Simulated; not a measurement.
# Angle-resolved view of trilayer ScHCl, part 2 of 2

How far below the vacuum do the levels of trilayer ScHCl lie, and where along the normal do they sit?

DFT, LDA, plane-wave PAW, default files, scalar-relativistic (the session's first sound run).

So far: The starting structure; Bands by layer.

### Step 2. Bands by layer (continued)

The planar mean, electrostatic potential oscillates, so the rows of the table below give means over windows of 2.03 Å about each position, cut where the curve ends. Its maxima inside the range that stand out by 2 % of the span (Å: eV): 9.3: -5.40, 11.3: -0.223, 13.4: -5.62, 15.5: 2.94, 17.6: -5.58, 19.6: -0.223, 21.6: -5.58, 23.7: 2.94, 25.8: -5.62, 27.9: -0.223, 29.9: -5.40. Its minima: 8.6: -9.34, 10.2: -13.5, 12.6: -13.5, 14.1: -9.43, 16.8: -9.43, 18.4: -13.5, 20.8: -13.5, 22.4: -9.43, 25.1: -9.43, 26.6: -13.5, 29.0: -13.5, 30.6: -9.34.

From the Fermi level. Table of planar mean, electrostatic potential by z; means over each step:

| z (Å) | planar mean, electrostatic potential (eV) |
| --- | --- |
| 1.01 | 4.02 |
| 3.04 | 4.02 |
| 5.08 | 4.02 |
| 7.11 | 2.38 |
| 9.14 | -8.51 |
| 11.17 | -5.80 |
| 13.20 | -9.49 |
| 15.23 | -0.754 |
| 17.26 | -7.96 |
| 19.29 | -6.06 |
| 21.32 | -9.52 |
| 23.35 | -1.23 |
| 25.38 | -7.27 |
| 27.41 | -6.38 |
| 29.44 | -9.33 |
| 31.47 | -1.45 |
| 33.50 | 4.01 |
| 35.53 | 4.02 |
| 37.56 | 4.02 |

The intensity has structure finer than the step of the table below, so its rows give means over 2 eV, whole bins alone (the curve runs from -30.0 to 1.43 eV). Peaks (eV: height): Cl K-beta -5.3: 99.9; Cl K-beta, E along x -5.1: 104; Cl K-beta, E along y -5.1: 104; Cl K-beta, E along z -5.7: 106; Cl L2,3 -17.2: 99.9.

Shapes are the site's partial DOS without matrix elements, which overweights lines from ligand s bands. Table of intensity by emission energy less the core level's binding energy, zero at the Fermi level; means over each step; values in % of the unpolarised maximum:

| emission energy less the core level's binding energy (eV) | Cl K-beta | Cl K-beta, E along x | Cl K-beta, E along y | Cl K-beta, E along z | Cl L2,3 | Sc L-alpha |
| --- | --- | --- | --- | --- | --- | --- |
| -28 | 0.453 | 0.434 | 0.434 | 0.490 | 0.916 | 0.457 |
| -26 | 0.265 | 0.260 | 0.260 | 0.277 | 0.891 | 0.199 |
| -24 | 0.234 | 0.231 | 0.231 | 0.240 | 1.36 | 0.167 |
| -22 | 0.270 | 0.268 | 0.268 | 0.275 | 2.73 | 0.234 |
| -20 | 0.356 | 0.352 | 0.352 | 0.365 | 8.51 | 0.526 |
| -18 | 0.577 | 0.558 | 0.558 | 0.616 | 58.3 | 2.83 |
| -16 | 0.729 | 0.707 | 0.707 | 0.773 | 40.8 | 2.29 |
| -14 | 1.01 | 1.01 | 1.01 | 1.02 | 6.19 | 0.637 |
| -12 | 1.84 | 1.84 | 1.84 | 1.84 | 2.30 | 0.665 |
| -10 | 4.81 | 4.80 | 4.80 | 4.84 | 1.30 | 1.44 |
| -8 | 28.9 | 30.2 | 30.2 | 26.3 | 2.05 | 11.6 |
| -6 | 79.5 | 76.0 | 76.0 | 86.6 | 2.53 | 42.7 |
| -4 | 44.4 | 46.8 | 46.8 | 39.5 | 0.898 | 23.6 |
| -2 | 6.49 | 6.34 | 6.34 | 6.80 | 0.386 | 40.5 |
| 0 | 2.45 | 2.36 | 2.36 | 2.61 | 0.263 | 23.4 |

Window up to 1.1 eV. Shell moments, by row:

| element | shell | occupied states an atom | centre of occupied part (eV) | rms width of occupied part (eV) | centre up to the window's top (eV) | rms width up to the window's top (eV) |
| --- | --- | --- | --- | --- | --- | --- |
| Cl | 3s | 1.847 | -16.95 | 2.216 | -16.89 | 2.409 |
| Cl | 3p | 5.335 | -5.875 | 2.011 | -5.729 | 2.22 |
| Sc | 4s | 0.4484 | -9.779 | 5.856 | -9.582 | 5.978 |
| Sc | 3p | 5.889 | -28.52 | 0.1635 | -28.52 | 0.1635 |
| Sc | 4p* | 0.197 | -5.899 | 4.501 | -3.93 | 4.857 |
| Sc | 3d | 2.077 | -4.378 | 4.028 | -1.929 | 3.894 |
| H | 1s | 1.207 | -6.668 | 4.38 | -6.658 | 4.385 |

The spectra weight each projected shell by its atomic cross section (Dirac–Hartree–Slater) and angular factor, for linear light with the analyser at 0° from the polarisation. Broadening, on top of any smearing of the DOS itself: a Gaussian of 0.1 eV and a Lorentzian of 0.2 eV plus 0.08 times the binding energy (full widths), Fermi edge at 300 K. Each atom is damped by exp[−depth/(λ cos θ)], θ = 30° from the normal, λ from the universal curve. Curves are cut 10 eV under the photon energy, above any shell that the free atom's threshold puts out of reach, or at the lower edge of the window: 11.2 eV at 21.2 eV, 30 eV at 60 eV, 30 eV at 1486.7 eV, 30 eV at 8047.8 eV and 30 eV at 9251.7 eV. A star in tables and legends marks shells that hold the states left over by the projection (0.5 % of the filled ones), a stand-in for orbitals that the files don't project on. Dipole terms alone, which is rough above 3 keV; no background, satellites or final-state effects.

Share of each shell in the spectrum's area (%), by photon energy:

| shell | 21.2 eV | 60 eV | 1486.7 eV | 8047.8 eV | 9251.7 eV |
| --- | --- | --- | --- | --- | --- |
| Cl 3s | 0.0 | 17.7 | 24.7 | 61.5 | 64.6 |
| Cl 3p | 74.9 | 27.8 | 16.0 | 5.8 | 5.2 |
| Sc 4s | 0.1 | 0.6 | 1.0 | 3.0 | 3.2 |
| Sc 3p | 0.0 | 4.6 | 57.4 | 29.6 | 26.9 |
| Sc 3d | 13.7 | 45.7 | 0.7 | 0.1 | 0.1 |
| H 1s | 11.3 | 3.5 | 0.0 | 0.0 | 0.0 |

Regions along c: top from 27.9 to 34.7 Å, middle from 16.8 to 22.4 Å.

States with weight above 0.08 nearest the zero at K of the zone, within the window kept, -8.0 to 1.4 eV (levels that the program groups as degenerate share a row):

| E (eV) | weight, total | weight, top | weight, middle |
| --- | --- | --- | --- |
| -5.36 | 2.00 | 0.69 | 0.15 |
| -5.27 | 1.00 | 0.07 | 0.11 |
| -5.26 | 1.00 | 0.07 | 0.13 |
| -5.25 | 2.00 | 0.09 | 1.22 |
| -1.53 | 2.00 | 0.50 | 0.00 |
| -1.53 | 1.00 | 0.00 | 0.98 |
| 1.35 | 2.00 | 0.84 | 0.08 |
| 1.36 | 1.00 | 0.06 | 0.05 |
| 1.37 | 1.00 | 0.06 | 0.02 |
| 1.37 | 2.00 | 0.05 | 1.62 |

States with weight above 0.08 nearest the zero at Γ of the zone, within the window kept, -8.0 to 1.4 eV (levels that the program groups as degenerate share a row):

| E (eV) | weight, total | weight, top | weight, middle |
| --- | --- | --- | --- |
| -3.40 | 1.00 | 0.05 | 0.39 |
| 0.55 | 2.00 | 0.25 | 0.96 |
| 0.55 | 2.00 | 0.49 | 0.00 |
| 0.55 | 2.00 | 0.25 | 0.95 |
| 0.56 | 1.00 | 0.17 | 0.31 |
| 0.59 | 1.00 | 0.24 | 0.00 |
| 0.67 | 1.00 | 0.08 | 0.59 |
| 1.01 | 2.00 | 0.26 | 0.82 |
| 1.04 | 2.00 | 0.50 | 0.00 |
| 1.08 | 2.00 | 0.24 | 0.95 |

The largest force component on a free atom is 0.104 eV/Å, so the geometry isn't quite at rest for these settings. At the Fermi level the DOS is 3.29 states/eV a cell, and on the broadened curves Sc 3d holds 92 % of the total there.

### Step 3. With PBEsol

This step: DFT, PBEsol, plane-wave PAW, default files, scalar-relativistic.

The run is repeated with PBEsol on the same cell, to see how much the levels hang on the functional.

The input, input.yaml:

```yaml
crystal:
  lattice:
    - [3.3663806854, 0.0, 0.0]
    - [-1.6831903427, 2.9153711923, 0.0]
    - [0.0, 0.0, 39.207127976]
  atoms:
    - { symbol: Cl, position: [0.6666666667, 0.3333333333, 0.7824363384] }
    - { symbol: Sc, position: [0.0, 0.0, 0.7421195431] }
    - { symbol: H, position: [0.3333333333, 0.6666666667, 0.7289466333] }
    - { symbol: H, position: [0.0, 0.0, 0.692130919] }
    - { symbol: Sc, position: [0.3333333333, 0.6666666667, 0.6789217164] }
    - { symbol: Cl, position: [0.6666666667, 0.3333333333, 0.6388985494] }
    - { symbol: Cl, position: [0.0, 0.0, 0.5715523123] }
    - { symbol: Sc, position: [0.3333333333, 0.6666666667, 0.5315461147] }
    - { symbol: H, position: [0.6666666667, 0.3333333333, 0.5184358876] }
    - { symbol: H, position: [0.3333333333, 0.6666666667, 0.4815641124] }
    - { symbol: Sc, position: [0.6666666667, 0.3333333333, 0.4684538853] }
    - { symbol: Cl, position: [0.0, 0.0, 0.4284476877] }
    - { symbol: Cl, position: [0.3333333333, 0.6666666667, 0.3611014506] }
    - { symbol: Sc, position: [0.6666666667, 0.3333333333, 0.3210782836] }
    - { symbol: H, position: [0.0, 0.0, 0.307869081] }
    - { symbol: H, position: [0.6666666667, 0.3333333333, 0.2710533667] }
    - { symbol: Sc, position: [0.0, 0.0, 0.2578804569] }
    - { symbol: Cl, position: [0.3333333333, 0.6666666667, 0.2175636616] }
kpoints:
  mp_grid: { grid: [12, 12, 1] }
scf:
  occupations: { method: fermi_dirac, width: 0.05 }
  n_extra_bands: 14
hamiltonian:
  xc: pbesol
  pseudopotentials: { kind: paw }
output:
  forces: true
  write_potential: true
  volumetric_format: []
  eigenstates:
    kpoints:
      - [0.33333333, 0.33333333, 0.0]
      - [0.3125, 0.3125, 0.0]
      - [0.29166667, 0.29166667, 0.0]
      - [0.27083333, 0.27083333, 0.0]
      - [0.25, 0.25, 0.0]
      - [0.22916667, 0.22916667, 0.0]
      # [... 30 more points ...]
      - [0.375, 0.25, 0.0]
      - [0.35416667, 0.29166667, 0.0]
    e_range: [-8.0, 4.0]
    unfold:
      supercell_matrix: [[1, 0, 0], [0, 1, 0], [0, 0, 1]]
      layers:
        axis: 3
        edges: [0.115541, 0.289461, 0.428101, 0.571899, 0.710538, 0.884458]
```

Launch:

```console
$ dft run input.yaml --threads 8 --pin off --max-ram 20480MiB --backend cpu --events-out ev --progress --plain --runs-dir out
```

Numbers of over 12 decimals in the logs are rounded to 6 here.

Log:

```text
[...]
Crystal: 18 atoms, lattice volume = 384.789 Å³
Basis set: ecut = 420 eV, 7631 PW (Γ), exchange–correlation on 48×48×540 points (8 copies of the dense FFT grid, shifted against one another)
Bands: 71, of which v1, the nominal top of the filled ones, is band 57 counted from 1 (56 counted from 0)
Symmetry: 12 space group operations
[...]
k-points: 19 of 144
[...]
SCF iter   1: F=—  HF=-19152.341867 eV  |F-HF|=—  |Δ(HF+E_count)|=         —  Δρ=5.61e-3  dr2=4.27e-1  ethr=1.77e-3  ⟨swp⟩=6.7  Hψ=5440  notcnv=0  defer=6
[...]
SCF iter   7: F=-19152.290339 eV  HF=-19152.290339 eV  |F-HF|=1.47e-7  |Δ(HF+E_count)|=   8.14e-7  Δρ=5.34e-6  dr2=9.53e-8  ethr=8.77e-11  ⟨swp⟩=19.6  Hψ=11837  notcnv=0
SCF 1 converged in 7 iterations: F = -19152.290339 eV  dr2 = 9.53e-8
[...]
NSCF: frozen V_eff on 38 k-points
WARN: The input density's exchange-correlation potential varies sharply where the density is thin. Do not read a vacuum level from v_tot or v_xc, or from such a field of the output density. On a cell that repeats whose density bears no net charge and no dipole along the vacuum's axis use v_es (v_loc + v_h of the components); under efield.dipole_correction with no amplitude use v_es + v_field, which holds any external [...]
SCF converged after 7 iterations
Free energy (F): -19152.290339 eV
[...]
Internal energy: -19152.264782 eV  (E = F + TS)
E sigma→0 (E₀):  -19152.277561 eV
Entropy (-TS):   -0.025557 eV (-1.420 meV/atom)
Fermi energy:    5.061277 eV
[...]
--- Forces (eV/Å), atoms counted from 1 ---
  atom   1  Cl     0.00000000     0.00000000     0.38098103
  atom   2  Sc     0.00000000    -0.00000000    -0.00308902
  atom   3  H      0.00000000     0.00000000     0.03082048
  atom   4  H     -0.00000000    -0.00000000    -0.03163615
  atom   5  Sc     0.00000000     0.00000000     0.12065042
  atom   6  Cl    -0.00000000    -0.00000000    -0.16332579
  atom   7  Cl     0.00000000     0.00000000     0.17220025
  atom   8  Sc    -0.00000000    -0.00000000    -0.09606202
  atom   9  H      0.00000000     0.00000000     0.02439649
  atom  10  H     -0.00000000    -0.00000000    -0.02439649
  atom  11  Sc     0.00000000     0.00000000     0.09606202
  atom  12  Cl    -0.00000000    -0.00000000    -0.17220025
  atom  13  Cl     0.00000000     0.00000000     0.16332579
  atom  14  Sc    -0.00000000    -0.00000000    -0.12065042
  atom  15  H      0.00000000     0.00000000     0.03163615
  atom  16  H     -0.00000000    -0.00000000    -0.03082048
  atom  17  Sc    -0.00000000     0.00000000     0.00308902
  atom  18  Cl    -0.00000000    -0.00000000    -0.38098103
  max |Σ_I F_I| component: 1.11e-16 eV/Å
--- Band table (eV; the first three rows and the last of 19) ---
  k-point 0: bands = [... 53 lower, 1.5753, 5.6116, 5.6116, 5.6144, 5.6144, 5.6177, 5.6177, 5.6283, ... 10 higher]
  k-point 1: bands = [... 53 lower, 1.4610, 5.3106, 5.3184, 5.3276, 5.5959, 5.6099, 5.6239, 5.6774, ... 10 higher]
  k-point 2: bands = [... 53 lower, 1.1179, 4.7502, 4.7602, 4.7727, 5.6554, 5.6681, 5.6804, 5.6828, ... 10 higher]
  k-point 18: bands = [... 53 lower, -0.2725, 3.4731, 3.4731, 3.4761, 6.4104, 6.4104, 6.4142, 6.4263, ... 10 higher]
```

The job ended after 13 s (8 threads of Arm Neoverse V2, shared host; peak memory 1.7 GiB; 98 s of CPU time).

Numbers from this step:

```
free energy               : -19152.2903 eV
energy at zero smearing   : -19152.2776 eV
smearing term TS          : 0.02556 eV
Fermi energy              : 5.061 eV
work function, upper face : 3.756 eV
work function, lower face : 3.756 eV
```

A(k,E), total over k along the path and E. Zero: Fermi level.

Ten even steps from '0' (0.1 eV⁻¹) to '9' (20.5 eV⁻¹), each cell a mean:
```
433222211211111225520000000013
456775345555455552101222223354
000023566555765544321000001200
000000000135444212221000021000
000000000210000200001222200000
000000012000000022000000000000
000000210000000000210000000000
112222000000000000012210011111
000000000000000000000012211110
000000000000000000000000000000
000000000000000000000000000000
000000000000000000000000000000
000000000011111000000000000000
000000002211111220000000000000
000000244568987654310000000000
000135565455355447777555321000
567755521321111320135667777665
655653223110001122222344577656
344322221100000012222222223443
431112221000000012221000000024
554322121111111112222100011345
001222200011111000123333344210
```
Columns: k along the path (Å⁻¹) from 0 to 2.94; rows upwards: E (eV) from -7.7 to 1.82.

Peaks of A(k,E) at the labelled points: for each region the eleven nearest the zero at most, each over 6 % of that point's highest, and the highest may be left out; weight and spread sum the levels within three half widths or 0.3 eV, so near peaks share levels. Peaks of the spectral function, the first 40 of 87 rows:

| point | weight on | E (eV) | A (1/eV) | weight near the peak | rms spread of levels (eV) |
| --- | --- | --- | --- | --- | --- |
| K | total | -6.9 | 16.73 | 8 | 0.132 |
| K | total | -6.8 | 15.96 | 8 | 0.132 |
| K | total | -6.48 | 14.11 | 4 | 0.094 |
| K | total | -6.28 | 14.12 | 4 | 0.094 |
| K | total | -5.7 | 32.39 | 8 | 0.107 |
| K | total | -5.44 | 19.76 | 12 | 0.16 |
| K | total | -5.34 | 27.65 | 6 | 0.049 |
| K | total | -1.58 | 18.74 | 3 | 0.001 |
| K | total | 1.36 | 37.46 | 6 | 0.008 |
| K | total | 1.82 | 19.56 | 3 | 0.008 |
| K | top | -6.9 | 4.161 | 1.02 | 0.06 |
| K | top | -6.8 | 3.564 | 1.02 | 0.06 |
| K | top | -6.48 | 5.599 | 0.96 | 0.055 |
| K | top | -6.3 | 1.077 | 0.96 | 0.055 |
| K | top | -5.66 | 6.628 | 1.804 | 0.11 |
| K | top | -5.44 | 5.05 | 2.02 | 0.127 |
| K | top | -1.58 | 3.101 | 0.499 | 0 |
| K | top | 1.36 | 6.216 | 1.008 | 0.005 |
| K | top | 1.82 | 3.324 | 0.499 | 0.002 |
| K | middle | -7.1 | 7.956 | 1.418 | 0.067 |
| K | middle | -6.9 | 2.105 | 1.792 | 0.129 |
| K | middle | -6.8 | 2.785 | 1.792 | 0.129 |
| K | middle | -6.28 | 4.292 | 0.668 | 0.026 |
| K | middle | -5.7 | 7.658 | 1.42 | 0.077 |
| K | middle | -5.34 | 9.403 | 1.594 | 0.031 |
| K | middle | -1.58 | 6.183 | 0.98 | 0 |
| K | middle | 1.36 | 11.06 | 1.767 | 0.005 |
| K | middle | 1.84 | 6.206 | 0.97 | 0.004 |
| Γ | total | -7 | 6.572 | 1 | 0 |
| Γ | total | -5.6 | 6.623 | 1 | 0 |
| Γ | total | -5.18 | 6.981 | 1 | 0 |
| Γ | total | -4.7 | 33.39 | 13 | 0.084 |
| Γ | total | -4.54 | 47.11 | 14 | 0.117 |
| Γ | total | -4.28 | 8.531 | 9 | 0.086 |
| Γ | total | -3.8 | 6.891 | 1 | 0 |
| Γ | total | -3.48 | 6.652 | 1 | 0 |
| Γ | total | 0.56 | 48.6 | 9 | 0.04 |
| Γ | total | 1.04 | 31.21 | 6 | 0.027 |
| Γ | total | 1.58 | 13.04 | 2 | 0 |
| Γ | top | -7.68 | 1.111 | 0.172 | 0 |

The planar mean, electrostatic potential oscillates, so the rows of the table below give means over windows of 2.03 Å about each position, cut where the curve ends. Its maxima inside the range that stand out by 2 % of the span (Å: eV): 9.3: -5.62, 11.3: -0.402, 13.4: -5.84, 15.5: 2.68, 17.6: -5.80, 19.6: -0.402, 21.6: -5.80, 23.7: 2.68, 25.8: -5.84, 27.9: -0.402, 29.9: -5.62. Its minima: 8.6: -9.47, 10.2: -13.7, 12.6: -13.6, 14.1: -9.57, 16.8: -9.56, 18.4: -13.6, 20.8: -13.6, 22.4: -9.56, 25.1: -9.57, 26.6: -13.6, 29.0: -13.7, 30.6: -9.47.

From the Fermi level. Planar mean, electrostatic potential against z; means over each step:

| z (Å) | planar mean, electrostatic potential (eV) |
| --- | --- |
| 1.01 | 3.76 |
| 3.04 | 3.76 |
| 5.08 | 3.75 |
| 7.11 | 2.13 |
| 9.14 | -8.68 |
| 11.17 | -5.97 |
| 13.20 | -9.67 |
| 15.23 | -0.980 |
| 17.26 | -8.14 |
| 19.29 | -6.22 |
| 21.32 | -9.70 |
| 23.35 | -1.45 |
| 25.38 | -7.46 |
| 27.41 | -6.54 |
| 29.44 | -9.51 |
| 31.47 | -1.66 |
| 33.50 | 3.74 |
| 35.53 | 3.76 |
| 37.56 | 3.76 |

Levels are drawn here with a half width of 0.05 eV, so heights of A(k,E) don't compare between steps with other widths.

Side by side:

| quantity | this run | base run | difference |
| --- | --- | --- | --- |
| work function, upper face (eV) | 3.7561 | 4.0218 | -0.266 |
| work function, lower face (eV) | 3.7561 | 4.0218 | -0.266 |

One result that differs is the work function, upper face, 3.76 eV against 4.02 eV.

### Step 4. Outcome

```json
{
  "work function": "4.02 eV",
  "Sc 3d centre of the filled part above −10 eV, from the plotted curve, middle": "-3.70 eV"
}
```

**Reading.** The Fermi level of trilayer ScHCl lies 4.02 eV below the vacuum. At 21.2 eV the valence spectrum has its highest listed peak within 10.8 eV at 5.2 eV (Cl 3p). At 1486.7 eV the valence spectrum has its highest listed peaks within 13 eV at 5.2 eV (Cl 3p) and 7.0 eV (Cl 3p), and the deeper Sc 3p line at 28.5 eV is higher still (without the spin–orbit splitting that a measurement shows). The shell named is the one with most of the intensity, cross sections included, not always the one with most states there. In the main run, from 1486.7 eV towards hard X-rays the Cl 3s share grows by 40 points, as its cross section falls more slowly with photon energy than those of the shells it gains on. With PBEsol, the work function moves from 4.02 to 3.76 eV. The structure comes from a computed Materials Project entry, not from a measurement. The in-plane lattice is the parent's, not this functional's own.

[Logs are printed without paths, hosts, clocks, repeated set-up lines and the standing remarks that a program may print on its own settings, such as how far it seeks lower states.]

[Hosts, paths, dates, database ids (printed as entryN), source tags and the programs' standing remarks are cut or masked in the printed files.]

[Maps of the electrostatic potential energy from the program leave out the sawtooth potential of an applied field or a dipole correction, so their vacuum need not be flat; work functions include it.]
